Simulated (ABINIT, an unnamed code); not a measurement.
## How the form of the self-energy moves the gap of NaHO (P4/nmm)

Wanted: the gap of NaHO (P4/nmm) under several approximations, with cost.

Calculated with ABINIT 10.8.3; LDA and many-body steps on it, plane waves.

Report form: the programs' logs are mostly left out.

## 1. Starting point

The structure is tetragonal, space group P4/nmm (No. 129). The conventional cell has a = 4.410 Å, b = 4.410 Å, c = 3.215 Å, α = 90.00°, β = 90.00°, γ = 90.00°. Nearest to Na lie 4 O at 2.33 Å. H has 1 O at 0.97 Å nearest. Nearest to O lie 2 H at 0.97 to 2.25 Å and 4 Na at 2.33 Å. Farther neighbours and most contacts between anions are not listed.

The cell and positions are those that the Materials Project relaxed with its own functionals (PBE, PBE+U or r2SCAN), kept fixed.

## 2. Empty states on the mesh, 2×2×4 mesh, 127 bands

This step: ABINIT 10.8.3; DFT, LDA, plane waves, norm-conserving pseudopotentials.

The sums over transitions need many empty states on a uniform mesh; this step solves for them.

Input file run.abi:

```
acell 3*1.0 Angstrom
rprim 
  4.410346716200 0.000000000000 0.000000000000
  0.000000000000 4.410346716200 0.000000000000
  0.000000000000 0.000000000000 3.215392708200
ntypat 3
znucl 11 1 8
natom 6
typat 1 1 2 2 3 3
xred 
  0.000000000000 0.000000000000 0.000000000000
  0.500000000000 0.500000000000 0.000000000000
  0.000000000000 0.500000000000 0.535675870000
  0.500000000000 0.000000000000 0.464324130000
  0.000000000000 0.500000000000 0.235235840000
  0.500000000000 0.000000000000 0.764764160000
pp_dirpath "pseudos"
pseudos "Na.upf, H.upf, O.upf"
ecut 38
ngkpt 2 2 4
nshiftk 1
shiftk 0 0 0
kptopt 1
chksymbreak 0
iscf -2
irdden 1
istwfk *1
nband 127
nbdbuf 10
tolwfr 1e-09
nstep 60
prtvol 0
indata_prefix "in"
outdata_prefix "out"
tmpdata_prefix "tmp"
```

Run with:

```
$ OMP_NUM_THREADS=1 mpirun -n 4 abinit run.abi > log
```

Run time: 41 s. Hardware: 4 MPI ranks of Arm Neoverse V2, shared host; peak memory 0.4 GiB; 2.7 min of CPU time.

Numbers from this step:

```
gap                                                           : 3.194 eV
k of the valence top                                          : 0.5, 0.5, 0
k of the conduction bottom                                    : 0, 0, 0
least direct gap                                              : 3.241 eV
k points computed                                             : 9
lowest point of the top converged band, above the valence top : 73.4424 eV
```

On this mesh the gap is 3.194 eV.

The density comes from a self-consistent run that is not shown.

## 3. Screening, 2×2×4 mesh, 57 bands, screening to 114.3 eV

The RPA dielectric matrix is built and inverted for each q.

This step: RPA screening on LDA, plane waves, norm-conserving pseudopotentials.

Changes to run.abi since step 2:

```diff
@@ -24,10 +24,11 @@
 chksymbreak 0
-iscf -2
-irdden 1
 istwfk *1
-nband 127
-nbdbuf 10
-tolwfr 1e-09
-nstep 60
-prtvol 0
+occopt 1
+irdwfk 1
+optdriver 3
+nband 57
+ecuteps 4.2
+inclvkb 2
+awtr 1
+symchi 1
 indata_prefix "in"
```

It took 12 s on 4 MPI ranks; peak memory 0.9 GiB.

This step gave:

* ε∞ with local fields, on this mesh, along the program's q direction: 2.344
* the same without local fields: 2.561
* plasma frequency: 26.56 eV
* plane waves in the screening matrix: 161

Local fields lower ε∞ by 8 %. On a Γ-centred mesh this coarse the value itself is usually too large, while a short band sum pulls it down.

## 4. G0W0, Godby-Needs plasmon pole

The self-energy is evaluated for the states that the input lists, and the levels follow from it, in one-shot runs by the linearised quasiparticle equation.

This step: G0W0 on LDA, plane waves, norm-conserving pseudopotentials.

Changes to run.abi since step 3:

```diff
@@ -27,8 +27,17 @@
 irdwfk 1
-optdriver 3
+optdriver 4
 nband 57
+gwcalctyp 0
+ecutsigx 38
+symsigma 1
+nkptgw 2
+kptgw 
+  0.5000000000 0.5000000000 0.0000000000
+  0.0000000000 0.0000000000 0.0000000000
+bdgw 
+  15 18
+  15 18
 ecuteps 4.2
-inclvkb 2
-awtr 1
-symchi 1
+irdscr 1
+ppmodel 1
 indata_prefix "in"
```

Elapsed: 3.6 s, on 4 MPI ranks; peak memory 0.64 GiB.

Numbers from this step:

```yaml
g0w0_gap_on_the_points_computed: 6.171 eV
starting_gap_on_the_mesh: 3.194 eV
k_of_the_valence_top: 0.5, 0.5, 0
k_of_the_conduction_bottom: 0, 0, 0
z_at_the_valence_top: 0.796
z_at_the_conduction_bottom: 0.87
least_direct_g0w0_gap_on_the_computed_points: 6.243 eV
```

The gap on the mesh goes from 3.19 eV to 6.17 eV, a correction of +2.98 eV.

## 5. G0W0, Hybertsen-Louie plasmon pole

Changes to run.abi since step 4:

```diff
@@ -41,3 +41,3 @@
 irdscr 1
-ppmodel 1
+ppmodel 2
 indata_prefix "in"
```

Elapsed: 3.6 s, on 4 MPI ranks; peak memory 0.63 GiB; 14 s of CPU time.

This step gave:

* G0W0 gap on the points computed: 6.816 eV
* starting gap on the mesh: 3.194 eV
* k of the valence top: 0.5, 0.5, 0
* k of the conduction bottom: 0, 0, 0
* Z at the valence top: 0.894
* Z at the conduction bottom: 0.918
* least direct G0W0 gap on the computed points: 6.89 eV

Against G0W0 in ABINIT (2×2×4 mesh, 57 bands, screening to 114.3 eV, Godby-Needs plasmon pole), the gap moves by +0.645 eV.

## 6. G0W0, Engel-Farid plasmon pole

Changes to run.abi since step 5:

```diff
@@ -41,3 +41,3 @@
 irdscr 1
-ppmodel 2
+ppmodel 4
 indata_prefix "in"
```

Run time: 3 s. Hardware: 4 MPI ranks; peak memory 0.36 GiB.

This step gave:

```
G0W0 gap on the points computed              : 6.159 eV
starting gap on the mesh                     : 3.194 eV
k of the valence top                         : 0.5, 0.5, 0
k of the conduction bottom                   : 0, 0, 0
least direct G0W0 gap on the computed points : 6.232 eV
```

Against G0W0 in ABINIT (2×2×4 mesh, 57 bands, screening to 114.3 eV, Godby-Needs plasmon pole), the gap moves by −0.012 eV.

## 7. One-shot Hartree-Fock

This step: one-shot Hartree-Fock on LDA, plane waves, norm-conserving pseudopotentials.

Changes to run.abi since step 6:

```diff
@@ -28,4 +28,4 @@
 optdriver 4
-nband 57
-gwcalctyp 0
+nband 20
+gwcalctyp 5
 ecutsigx 38
@@ -39,5 +39,4 @@
   15 18
-ecuteps 4.2
-irdscr 1
-ppmodel 4
+ixc_sigma 40
+fftgw 31
 indata_prefix "in"
```

The job ended after 2.2 s (4 MPI ranks; peak memory 0.16 GiB).

Numbers from this step:

```yaml
quasiparticle_gap_on_the_points_computed: 13.71 eV
starting_gap_on_the_mesh: 3.194 eV
k_of_the_valence_top: 0.5, 0.5, 0
k_of_the_conduction_bottom: 0, 0, 0
least_direct_quasiparticle_gap_on_the_computed_points: 13.79 eV
```

Against G0W0 in ABINIT (2×2×4 mesh, 57 bands, screening to 114.3 eV, Godby-Needs plasmon pole), the gap moves by +7.542 eV.

## 8. Screening, 2×2×4 mesh, 57 bands, screening to 114.3 eV

This step: RPA screening on LDA, plane waves, norm-conserving pseudopotentials.

Changes to run.abi since step 7:

```diff
@@ -27,16 +27,14 @@
 irdwfk 1
-optdriver 4
-nband 20
-gwcalctyp 5
-ecutsigx 38
-symsigma 1
-nkptgw 2
-kptgw 
-  0.5000000000 0.5000000000 0.0000000000
-  0.0000000000 0.0000000000 0.0000000000
-bdgw 
-  15 18
-  15 18
-ixc_sigma 40
-fftgw 31
+optdriver 3
+nband 57
+ecuteps 4.2
+inclvkb 2
+awtr 1
+symchi 1
+gwcalctyp 2
+nfreqre 16
+freqremax 40 eV
+nfreqim 8
+spmeth 1
+nomegasf 120
 indata_prefix "in"
```

Run time: 13 s. Hardware: 4 MPI ranks; peak memory 1.1 GiB; 53 s of CPU time.

This step gave:

| Property | Result |
| --- | --- |
| ε∞ with local fields, on this mesh, along the program's q direction | 2.352 |
| the same without local fields | 2.569 |
| plasma frequency | 26.56 eV |
| plane waves in the screening matrix | 161 |

## 9. G0W0, contour deformation

This step: G0W0 on LDA, plane waves, norm-conserving pseudopotentials.

Changes to run.abi since step 8:

```diff
@@ -27,14 +27,16 @@
 irdwfk 1
-optdriver 3
+optdriver 4
 nband 57
+gwcalctyp 2
+ecutsigx 38
+symsigma 1
+nkptgw 2
+kptgw 
+  0.5000000000 0.5000000000 0.0000000000
+  0.0000000000 0.0000000000 0.0000000000
+bdgw 
+  15 18
+  15 18
 ecuteps 4.2
-inclvkb 2
-awtr 1
-symchi 1
-gwcalctyp 2
-nfreqre 16
-freqremax 40 eV
-nfreqim 8
-spmeth 1
-nomegasf 120
+irdscr 1
 indata_prefix "in"
```

The job ended after 3.2 s (4 MPI ranks; peak memory 0.78 GiB).

Numbers from this step:

| Item | Value |
| --- | --- |
| G0W0 gap on the points computed | 6.104 eV |
| starting gap on the mesh | 3.194 eV |
| k of the valence top | 0.5, 0.5, 0 |
| k of the conduction bottom | 0, 0, 0 |
| least direct G0W0 gap on the computed points | 6.174 eV |

Against G0W0 in ABINIT (2×2×4 mesh, 57 bands, screening to 114.3 eV, Godby-Needs plasmon pole), the gap moves by −0.067 eV.

## 10. The runs together

Times are wall times on 4 MPI ranks of Arm Neoverse V2, shared host, good to a factor of about two. A run's time includes the screening step that it read.

| run | mesh | bands | screening cutoff (eV) | DFT gap (eV) | gap on the mesh (eV) | direct (eV) | ε∞ used | time |
| --- | --- | --- | --- | --- | --- | --- | --- | --- |
| G0W0, Godby-Needs plasmon pole | 2×2×4 | 57 | 114.3 | 3.194 | 6.171 | 6.243 | 2.34 | 15 s |
| G0W0, Hybertsen-Louie plasmon pole | 2×2×4 | 57 | 114.3 | 3.194 | 6.816 | 6.890 | 2.34 | 15 s |
| G0W0, Engel-Farid plasmon pole | 2×2×4 | 57 | 114.3 | 3.194 | 6.159 | 6.232 | 2.34 | 15 s |
| one-shot Hartree-Fock | 2×2×4 | - | - | 3.194 | 13.713 | 13.790 | - | 2.2 s |
| G0W0, contour deformation | 2×2×4 | 57 | 114.3 | 3.194 | 6.104 | 6.174 | 2.35 | 16 s |

## 11. Summary of results

| Property | Result |
| --- | --- |
| G0W0, Godby-Needs plasmon pole | 6.171 eV |
| G0W0, Hybertsen-Louie plasmon pole | 6.816 eV |
| G0W0, Engel-Farid plasmon pole | 6.159 eV |
| one-shot Hartree-Fock | 13.713 eV |
| G0W0, contour deformation | 6.104 eV |
| known limits | not at the basis limit; coarse k mesh |

**Reading.** G0W0, Hybertsen-Louie plasmon pole: +0.645 eV against G0W0, Godby-Needs plasmon pole. G0W0, Engel-Farid plasmon pole: −0.012 eV against G0W0, Godby-Needs plasmon pole. One-shot Hartree-Fock: +7.542 eV against G0W0, Godby-Needs plasmon pole. G0W0, contour deformation: −0.067 eV against G0W0, Godby-Needs plasmon pole. Bare exchange alone opens the gap to 13.71 eV; against G0W0, correlation takes back 7.54 eV. Bands and cutoff are finite, so the gap is not at the basis limit. The miss can reach some tenths of an eV and take either sign; the mesh is an error of its own. In the G0W0 runs levels were corrected at 2 k points alone, so a gap called «on the mesh» is the least over those, and an edge elsewhere would be missed. The 2×2×4 mesh is coarse for this cell, which bears on the long-range parts of exchange and screening.

[Paths, hosts, dates, memory and timing lines, banners, echoed tables and standing remarks are left out of the program output.]

[Logs are printed without paths, hosts, clocks, repeated set-up lines and the standing remarks that a program may print on its own settings, such as how far it seeks lower states.]

[Runs of the session that timed out or met a known fault of the program may be left out.]

[Hosts, paths, dates, database ids (printed as entryN), source tags and the programs' standing remarks are cut or masked in the printed files.]

[G0W0 gaps are taken among the corrected bands and points alone; a level outside them can change the order at an edge.]

[Where the unnamed code stands beside ABINIT at settings called matched, ABINIT's density can come from a denser mesh and the files from another edition; pairs whose starting gaps differed by over 0.03 eV were left out, so agreement reads better than it is.]
